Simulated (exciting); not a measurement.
# F K-edge absorption of RbCdF3, all-electron BSE

How far do the exchange and direct terms reshape the F K edge of RbCdF3?

Method: X-ray absorption, core-level Bethe-Salpeter equation, exchange and statically screened direct term, Tamm-Dancoff, all-electron LAPW+lo LDA, in exciting sodium.

## 1. Set-up

Symmetry: Pm-3m, No. 221, cubic system. The conventional cell has a = 4.425 Å, b = 4.425 Å, c = 4.425 Å, α = 90.00°, β = 90.00°, γ = 90.00°. Cd has 6 F at 2.21 Å nearest. Rb has 12 F at 3.13 Å nearest. F has 2 Cd at 2.21 Å and 4 Rb at 3.13 Å nearest. Farther neighbours and most contacts between anions are not listed.

Structure file:

```
Cd Rb F
1.0
     4.42498    0.00000    0.00000
     0.00000    4.42498    0.00000
     0.00000    0.00000    4.42498
Cd Rb F
1 1 3
Cartesian
  2.2125 2.2125 2.2125
  0.0000 0.0000 0.0000
  2.2125 2.2125 0.0000
  2.2125 0.0000 2.2125
  0.0000 2.2125 2.2125
```

Differences between curves are given as r.m.s. difference over r.m.s. height.

## 2. The self-consistent potential

The species files are the program's own, with muffin-tin radii set in the input.

input.xml reads:

```
<input>
  <title>RbCdF3</title>
  <structure speciespath="." autormt="false" epslat="1.0e-5">
    <crystal>
      <basevect>8.3620016849 0.0000000000 0.0000000000</basevect>
      <basevect>0.0000000000 8.3620016849 0.0000000000</basevect>
      <basevect>0.0000000000 0.0000000000 8.3620016849</basevect>
    </crystal>
    <species speciesfile="Cd.xml" rmt="2.240">
      <atom coord="0.5000000000 0.5000000000 0.5000000000"/>
    </species>
    <species speciesfile="Rb.xml" rmt="2.464">
      <atom coord="0.0000000000 0.0000000000 0.0000000000"/>
    </species>
    <species speciesfile="F.xml" rmt="1.816">
      <atom coord="0.5000000000 0.5000000000 0.0000000000"/>
      <atom coord="0.5000000000 0.0000000000 0.5000000000"/>
      <atom coord="0.0000000000 0.5000000000 0.5000000000"/>
    </species>
  </structure>
  <groundstate do="fromscratch" xctype="LDA_PW" ngridk="3 3 3" rgkmax="7" gmaxvr="14" nempty="8" swidth="0.001" maxscl="100" epsengy="1e-5"/>
</input>
```

Run with:

```bash
$ OMP_NUM_THREADS=1 mpirun -n 4 exciting
```

Numbers of over 12 decimals in the logs are rounded to 6 here.

What it wrote:

```text
EXCITING SODIUM started
********************************************************************************
* Ground-state run starting from atomic densities                              *
********************************************************************************
+ Starting initialization                                                      +
[... lattice and species ...]
 Spin treatment                             :    spin-unpolarised
 Number of Bravais lattice symmetries       :      48
[...]
+ Self-consistent loop stopped                                                 +
 STATE.OUT is written
********************************************************************************
* Groundstate module stopped                                                   *
********************************************************************************
 Total time spent (seconds)                 :        31.07
- CAUTION! Warnings have been written in file WARNING.OUT !                    -
| EXCITING SODIUM stopped                                                      =
[key lines of the parts left out:]
Total energy                               :     -8867.21667256
Fermi energy                               :         0.04884430
```

It took 33 s on 4 MPI ranks of Arm Neoverse V1, shared host.

The warnings file holds hints only, no warning.

The mesh shows a gap of 3.46 eV. Core levels (Dirac, from the valence top):

| atom | level | energy (eV) |
| --- | --- | --- |
| F | 1s1/2 | -647.3 |

## 3. A richer basis for the empty states

Each species file gets more local orbitals, built from u and its energy derivative at 0.15 Ha and u at 0.9 Ha.

input.xml is that of step 2.

SPECIES.xml, added lines reads:

```
<lo l="L">  <!-- L = 0, 1, 2 -->
  <wf matchingOrder="0" trialEnergy="0.1500" searchE="false"/>
  <wf matchingOrder="1" trialEnergy="0.1500" searchE="false"/>
  <wf matchingOrder="0" trialEnergy="0.9000" searchE="false"/>
</lo>
```

Run with:

```bash
$ OMP_NUM_THREADS=1 mpirun -n 4 exciting
```

What it wrote:

```text
EXCITING SODIUM started
********************************************************************************
* Ground-state run starting from atomic densities                              *
********************************************************************************
+ Starting initialization                                                      +
[... lattice and species ...]
 Spin treatment                             :    spin-unpolarised
 Number of Bravais lattice symmetries       :      48
[...]
+ Self-consistent loop stopped                                                 +
 STATE.OUT is written
********************************************************************************
* Groundstate module stopped                                                   *
********************************************************************************
 Total time spent (seconds)                 :        35.17
- CAUTION! Warnings have been written in file WARNING.OUT !                    -
| EXCITING SODIUM stopped                                                      =
[key lines of the parts left out:]
Total energy                               :     -8867.21777622
Fermi energy                               :         0.04947954
```

Elapsed: 36 s, on 4 MPI ranks.

Against the first ground state the total energy moves by -6 meV an atom and the gap by -0.02 eV.

## 4. Screening, kernels and BSE for F atom 3

The absorber has 2 Cd at 2.21 Å (linear, site symmetry 4/mmm).

input.xml: that of step 3 with these lines changed.

```diff
@@ -20,3 +20,20 @@
   </structure>
-  <groundstate do="fromscratch" xctype="LDA_PW" ngridk="3 3 3" rgkmax="7" gmaxvr="14" nempty="8" swidth="0.001" maxscl="100" epsengy="1e-5"/>
+  <groundstate do="skip" xctype="LDA_PW" ngridk="3 3 3" rgkmax="7" gmaxvr="14" nempty="8" swidth="0.001" maxscl="100" epsengy="1e-5"/>
+  <xs xstype="BSE" ngridk="4 4 4" ngridq="4 4 4" vkloff="0.097 0.273 0.493" rgkmax="7" nempty="39" gqmax="3" lmaxapwwf="5" lmaxemat="2" broad="0.01654" tevout="true">
+    <energywindow intv="23.471 25.088" points="439"/>
+    <screening screentype="full" nempty="63"/>
+    <BSE xas="true" xasspecies="3" xasatom="1" xasedge="K" bsetype="singlet" nstlxas="1 35"/>
+    <qpointset>
+      <qpoint>0 0 0</qpoint>
+    </qpointset>
+    <plan>
+      <doonly task="xsgeneigvec"/>
+      <doonly task="writepmatxs"/>
+      <doonly task="scrgeneigvec"/>
+      <doonly task="scrwritepmat"/>
+      <doonly task="screen"/>
+      <doonly task="scrcoulint"/>
+      <doonly task="exccoulint"/>
+    </plan>
+  </xs>
 </input>
```

input.xml for the last start (plan only) reads:

```
  <plan>
    <doonly task="bse"/>
  </plan>
```

Run with:

```bash
$ OMP_NUM_THREADS=1 mpirun -n 4 exciting
$ OMP_NUM_THREADS=4 exciting
```

What it wrote:

```text
| EXCITING SODIUM started for task xsgeneigvec ( 301)                          =
One-shot GS runs for BSE calculations
One-shot GS runs for k+qmt/2 grids
Info(xsgeneigvec): Generating eigenvectors for Q-point      1
Info(xsgeneigvec): Generation of eigenvectors finished
| EXCITING SODIUM started for task writepmatxs ( 320)                          =
Info(writepmatxs): Momentum matrix elements finished
| EXCITING SODIUM started for task scrgeneigvec ( 401)                         =
One-shot GS runs for BSE calculations
One-shot GS runs for k+qmt/2 grids
[...]
Info(setup_bse_block): Setting up RR part of hamiltonian
Info(setup_bse_block): Singlet spin state
Info(bse): Diagonalizing RR Hamiltonian (TDA)
Info(bse): Invoking Lapack routine ZHEEVR
      4480 eigen solutions found in the interval:
         i1=       1 i2=    4480
Info(bse): Writing excition energies and oscillator strengths to text file.
Info(makespectrum_dist): Making spectrum using formula for coupling with time reversed AR basis.
Info(makespectrum_dist): Using formalism for vanishing momentum transfer.
Info(writederived): Writing quantities derived from the macroscopic dielectric function.
Info(bselauncher): Spectrum finished for iqmt=  1
Info(bselauncher): All done for BSE type singlet
```

Elapsed: 25 min, on 4 MPI ranks.

Wall time by task: xsgeneigvec 14 s, writepmatxs 8.2 s, scrgeneigvec 12 s, scrwritepmat 5.1 s, screen 4.6 min, scrcoulint 10 min, exccoulint 8.6 min, bse 42 s.

The F K spectrum of F atom 3 (energy from the Kohn–Sham onset, core level to the lowest empty state found on the meshes used, 650.68 eV; the ground-state mesh sets it, and the shifted mesh has its lowest transition 0.36 eV above it; Im ε scaled to the maximum of the singlet run; cut below the end of the band set):

| E (eV) | Im ε |
| --- | --- |
| -4.0 | 0.02 |
| -3.5 | 0.03 |
| -3.0 | 0.03 |
| -2.5 | 0.04 |
| -2.0 | 0.07 |
| -1.5 | 0.11 |
| -1.0 | 0.24 |
| -0.5 | 0.52 |
| 0.0 | 0.61 |
| 0.5 | 0.47 |
| 1.0 | 0.33 |
| 1.5 | 0.34 |
| 2.0 | 0.42 |
| 2.5 | 0.78 |
| 3.0 | 0.90 |
| 3.5 | 0.67 |
| 4.0 | 0.58 |
| 4.5 | 0.48 |
| 5.0 | 0.47 |
| 5.5 | 0.37 |
| 6.0 | 0.28 |
| 6.5 | 0.23 |
| 7.0 | 0.19 |
| 7.5 | 0.23 |
| 8.0 | 0.23 |
| 8.5 | 0.18 |
| 9.0 | 0.16 |
| 9.5 | 0.16 |
| 10.0 | 0.15 |
| 10.5 | 0.12 |
| 11.0 | 0.13 |
| 11.5 | 0.11 |
| 12.0 | 0.11 |
| 12.5 | 0.12 |
| 13.0 | 0.20 |
| 13.5 | 0.34 |
| 14.0 | 0.27 |
| 14.5 | 0.20 |
| 15.0 | 0.17 |
| 15.5 | 0.16 |
| 16.0 | 0.13 |
| 16.5 | 0.11 |
| 17.0 | 0.11 |
| 17.5 | 0.12 |
| 18.0 | 0.13 |
| 18.5 | 0.14 |
| 19.0 | 0.14 |
| 19.5 | 0.14 |
| 20.0 | 0.16 |
| 20.5 | 0.19 |
| 21.0 | 0.22 |
| 21.5 | 0.22 |
| 22.0 | 0.18 |
| 22.5 | 0.16 |
| 23.0 | 0.16 |
| 23.5 | 0.18 |

Maxima (height): 0.0 eV (0.61), 2.8 eV (1.00), 7.7 eV (0.25), 13.6 eV (0.34) and 21.3 eV (0.23).

The Hamiltonian has 4480 rows. The lowest groups of eigenvalues and the brightest ones, on the scale above (the program counts from the shifted mesh's onset, 0.36 eV higher). Core spinors bring spin-forbidden partners, so dark means forbidden by spin or by symmetry, and the shifted mesh splits states that symmetry would keep together:

| energy (eV) | states within 10 meV | relative strength |
| --- | --- | --- |
| -1.064 | 2 | dark |
| -0.549 | 1 | dark |
| -0.534 | 1 | 0.72 |
| -0.224 | 2 | 0.019 |
| -0.092 | 1 | dark |
| -0.080 | 1 | 0.63 |
| 0.189 | 2 | 0.39 |
| 2.753 | 3 | 1.00 |
| 2.847 | 3 | 0.40 |
| 2.858 | 2 | 0.55 |
| 3.602 | 6 | 0.34 |

## 5. Independent particles

input.xml: that of step 4 with these lines changed.

```diff
@@ -24,3 +24,3 @@
     <screening screentype="full" nempty="63"/>
-    <BSE xas="true" xasspecies="3" xasatom="1" xasedge="K" bsetype="singlet" nstlxas="1 35"/>
+    <BSE xas="true" xasspecies="3" xasatom="1" xasedge="K" bsetype="IP" nstlxas="1 35"/>
     <qpointset>
@@ -29,9 +29,3 @@
     <plan>
-      <doonly task="xsgeneigvec"/>
-      <doonly task="writepmatxs"/>
-      <doonly task="scrgeneigvec"/>
-      <doonly task="scrwritepmat"/>
-      <doonly task="screen"/>
-      <doonly task="scrcoulint"/>
-      <doonly task="exccoulint"/>
+      <doonly task="bse"/>
     </plan>
```

Run with:

```bash
$ OMP_NUM_THREADS=4 exciting
```

What it wrote:

```text
| EXCITING SODIUM started for task bse ( 445)                                  =
Info(bselauncher): Init time:    0.953368
Info(bselauncher): Setting up and diagonalizing BSE Hamiltonian.
Info(bselauncher): Using momentum transfer vectors from list :   1 to  1
Info(bselauncher): Distributing qmt-points over   1 processes.
Info(bselauncher): BSE type: IP
Info(bselauncher): Momentum transfer list index: iqmt=  1
Info(bselauncher): Momentum transfer: vqmtl=   0.000   0.000   0.000
Info(bse): Inspecting occupations...
Info(setranges_modxs): Number of non-reduced k-points:       64
[...]
highest unoccupied state:  59
  Opening gap with a scissor of:      0.000/H      0.000/eV
Info(select_transitions): Number of participating transitions:    4480
Info(bse): Selecting transitions...
Info(bse):bsegap (eV):   651.040389
Info(bse): IP requested, nothing much to do
Info(bse): Writing excition energies and oscillator strengths to text file.
Info(makespectrum_dist): Making spectrum using formula for coupling with time reversed AR basis.
Info(makespectrum_dist): Using formalism for vanishing momentum transfer.
Info(writederived): Writing quantities derived from the macroscopic dielectric function.
Info(bselauncher): Spectrum finished for iqmt=  1
Info(bselauncher): All done for BSE type IP
```

The job ended after 3 s (4 threads).

Maxima (height): 7.3 eV (0.63), 9.1 eV (0.38), 10.7 eV (0.32), 16.8 eV (0.28) and 22.6 eV (0.29); 3 lower ones aren't listed. Against the singlet run the r.m.s. difference is 76 %. Moving the earlier curve by +3.8 eV leaves 37 %. The highest maximum lies at 7.3 eV (0.63), against 2.8 eV (1.00).

## 6. Exchange alone

input.xml: that of step 5 with these lines changed.

```diff
@@ -24,3 +24,3 @@
     <screening screentype="full" nempty="63"/>
-    <BSE xas="true" xasspecies="3" xasatom="1" xasedge="K" bsetype="IP" nstlxas="1 35"/>
+    <BSE xas="true" xasspecies="3" xasatom="1" xasedge="K" bsetype="RPA" nstlxas="1 35"/>
     <qpointset>
```

Run with:

```bash
$ OMP_NUM_THREADS=4 exciting
```

What it wrote:

```text
| EXCITING SODIUM started for task bse ( 445)                                  =
Info(bselauncher): Init time:    0.951682
Info(bselauncher): Setting up and diagonalizing BSE Hamiltonian.
Info(bselauncher): Using momentum transfer vectors from list :   1 to  1
Info(bselauncher): Distributing qmt-points over   1 processes.
Info(bselauncher): BSE type: RPA
Info(bselauncher): Momentum transfer list index: iqmt=  1
Info(bselauncher): Momentum transfer: vqmtl=   0.000   0.000   0.000
Info(bse): Inspecting occupations...
Info(setranges_modxs): Number of non-reduced k-points:       64
[...]
Info(setup_bse_block): Setting up RR part of hamiltonian
Info(setup_bse_block): Using RPA approximation
Info(bse): Diagonalizing RR Hamiltonian (TDA)
Info(bse): Invoking Lapack routine ZHEEVR
      4480 eigen solutions found in the interval:
         i1=       1 i2=    4480
Info(bse): Writing excition energies and oscillator strengths to text file.
Info(makespectrum_dist): Making spectrum using formula for coupling with time reversed AR basis.
Info(makespectrum_dist): Using formalism for vanishing momentum transfer.
Info(writederived): Writing quantities derived from the macroscopic dielectric function.
Info(bselauncher): Spectrum finished for iqmt=  1
Info(bselauncher): All done for BSE type RPA
```

Elapsed: 42 s, on 4 threads.

Maxima (height): 7.3 eV (0.62), 9.1 eV (0.39), 10.7 eV (0.32), 16.8 eV (0.28) and 22.6 eV (0.29); 3 lower ones aren't listed. Against the independent-particle run the r.m.s. difference is 1 %.

## 7. Local-field cutoff

Changed against the first singlet run: cutoff of the screened term (bohr⁻¹) from 3 to 4.

input.xml: that of step 6 with these lines changed.

```diff
@@ -21,6 +21,6 @@
   <groundstate do="skip" xctype="LDA_PW" ngridk="3 3 3" rgkmax="7" gmaxvr="14" nempty="8" swidth="0.001" maxscl="100" epsengy="1e-5"/>
-  <xs xstype="BSE" ngridk="4 4 4" ngridq="4 4 4" vkloff="0.097 0.273 0.493" rgkmax="7" nempty="39" gqmax="3" lmaxapwwf="5" lmaxemat="2" broad="0.01654" tevout="true">
+  <xs xstype="BSE" ngridk="4 4 4" ngridq="4 4 4" vkloff="0.097 0.273 0.493" rgkmax="7" nempty="39" gqmax="4" lmaxapwwf="5" lmaxemat="2" broad="0.01654" tevout="true">
     <energywindow intv="23.471 25.088" points="439"/>
     <screening screentype="full" nempty="63"/>
-    <BSE xas="true" xasspecies="3" xasatom="1" xasedge="K" bsetype="RPA" nstlxas="1 35"/>
+    <BSE xas="true" xasspecies="3" xasatom="1" xasedge="K" bsetype="singlet" nstlxas="1 35"/>
     <qpointset>
@@ -29,3 +29,5 @@
     <plan>
-      <doonly task="bse"/>
+      <doonly task="xsgeneigvec"/>
+      <doonly task="screen"/>
+      <doonly task="scrcoulint"/>
     </plan>
```

input.xml for the exchange start (cutoff and plan only) reads:

```
  gqmax="3"
  <plan>
    <doonly task="exccoulint"/>
  </plan>
```

Run with:

```bash
$ OMP_NUM_THREADS=1 mpirun -n 4 exciting
$ OMP_NUM_THREADS=1 mpirun -n 4 exciting
```

What it wrote:

```text
| EXCITING SODIUM started for task xsgeneigvec ( 301)                          =
One-shot GS runs for BSE calculations
One-shot GS runs for k+qmt/2 grids
Info(xsgeneigvec): Generating eigenvectors for Q-point      1
Info(xsgeneigvec): Generation of eigenvectors finished
| EXCITING SODIUM started for task screen ( 430)                               =
Info(screenlauncher): Calculating screening for unshifted q-grid.
Info(screenlauncher): Number of q points:      10
Info(screenlauncher): lowest (partially)  unoccupied state:     25
Info(screenlauncher): highest (partially) occupied state  :     24
Info(screenlauncher): number of occupied states considered:   24
Info(screenlauncher): number of unoccupied states considered:   64
Info(screenlauncher): Starting loop over q-points
Info(screenlauncher): Screening for unshifted q-grid finished
Info(screenlauncher): Screening finished
| EXCITING SODIUM started for task scrcoulint ( 440)                           =
Info(scrcoulintlauncher): Setting up screened Coulomb interaction matrix W.
Info(scrcoulintlauncher): Using momentum transfer vectors from list :   1 to  1
Info(scrcoulintlauncher): Calculating screened Coulomb interaction matrix W
Info(scrcoulintlauncher): Momentum transfer list index: iqmt=  1
Info(scrcoulintlauncher): Momentum transfer: vqmtl=   0.000   0.000   0.000
Info(scrcoulintlauncher): Calculating RR block of W
Info(scrcoulint): Inspecting occupations...
Info(setranges_modxs): Number of non-reduced k-points:       64
Info(setranges_modxs): Number of states considered:       64
Info(setranges_modxs): Number of (partially) occupied states:        2
Info(setranges_modxs): Highest (partially) occupied states:       24
Info(setranges_modxs): Number of (partially) unoccupied states:       40
Info(setranges_modxs): Lowest (partially) unoccupied states:       25
Info(scrcoulint): Selecting transitions...
Info(select_transitions): Inspecting transitions in the  band interval:
  lowest occupied state:   1
  highest occupied state:   2
  lowest unoccupied state:  25
  highest unoccupied state:  59
  Opening gap with a scissor of:      0.000/H      0.000/eV
Info(select_transitions): Number of participating transitions:    4480
Info(scrcoulint): Size of file SCCLI will be about     0.151873 GB
Info(scrcoulint): Using q-grid
Info(scrcoulint): Number of reduced q-points:     10
Info(scrcoulint): Number of non-reduced q-points:     64
Info(scrcoulint): Calculating W(G1,G2,qr) fourier coefficients
Info(scrcoulint): Calculating W matrix elements
Info(scrcoulintlauncher): Screened coulomb interaction finished for iqmt=   1
| EXCITING SODIUM started for task exccoulint ( 441)                           =
Info(exccoulintlauncher): Setting up exchange interaction matrix V.
Info(exccoulintlauncher): Using momentum transfer vectors from list :   1 to  1
Info(exccoulintlauncher):Calculating exchange interaction matrix V
Info(exccoulintlauncher): Momentum transfer list index: iqmt=  1
Info(exccoulintlauncher): Momentum transfer: vqmtl=   0.000   0.000   0.000
Info(exccoulintlauncher): Calculating RR block of V
Info(exccoulint): Inspecting occupations...
Info(setranges_modxs): Number of non-reduced k-points:       64
Info(setranges_modxs): Number of states considered:       64
Info(setranges_modxs): Number of (partially) occupied states:        2
Info(setranges_modxs): Highest (partially) occupied states:       24
Info(setranges_modxs): Number of (partially) unoccupied states:       40
Info(setranges_modxs): Lowest (partially) unoccupied states:       25
Info(exccoulint): Selecting transitions...
Info(select_transitions): Inspecting transitions in the  band interval:
  lowest occupied state:   1
  highest occupied state:   2
  lowest unoccupied state:  25
  highest unoccupied state:  59
  Opening gap with a scissor of:      0.000/H      0.000/eV
Info(select_transitions): Number of participating transitions:    4480
Info(exccoulint): Size of file EXCLI will be about     0.151873 GB
```

Run time: 25 min. Hardware: 4 MPI ranks.

The run was cut off at its time limit.

[end of part 1 of 2]

[Banner, clock and machine lines of the logs are left out without a mark of their own.]

[Logs are printed without paths, hosts, clocks, repeated set-up lines and the standing remarks that a program may print on its own settings, such as how far it seeks lower states.]

[Hosts, paths, dates, database ids (printed as entryN), source tags and the programs' standing remarks are cut or masked in the printed files.]
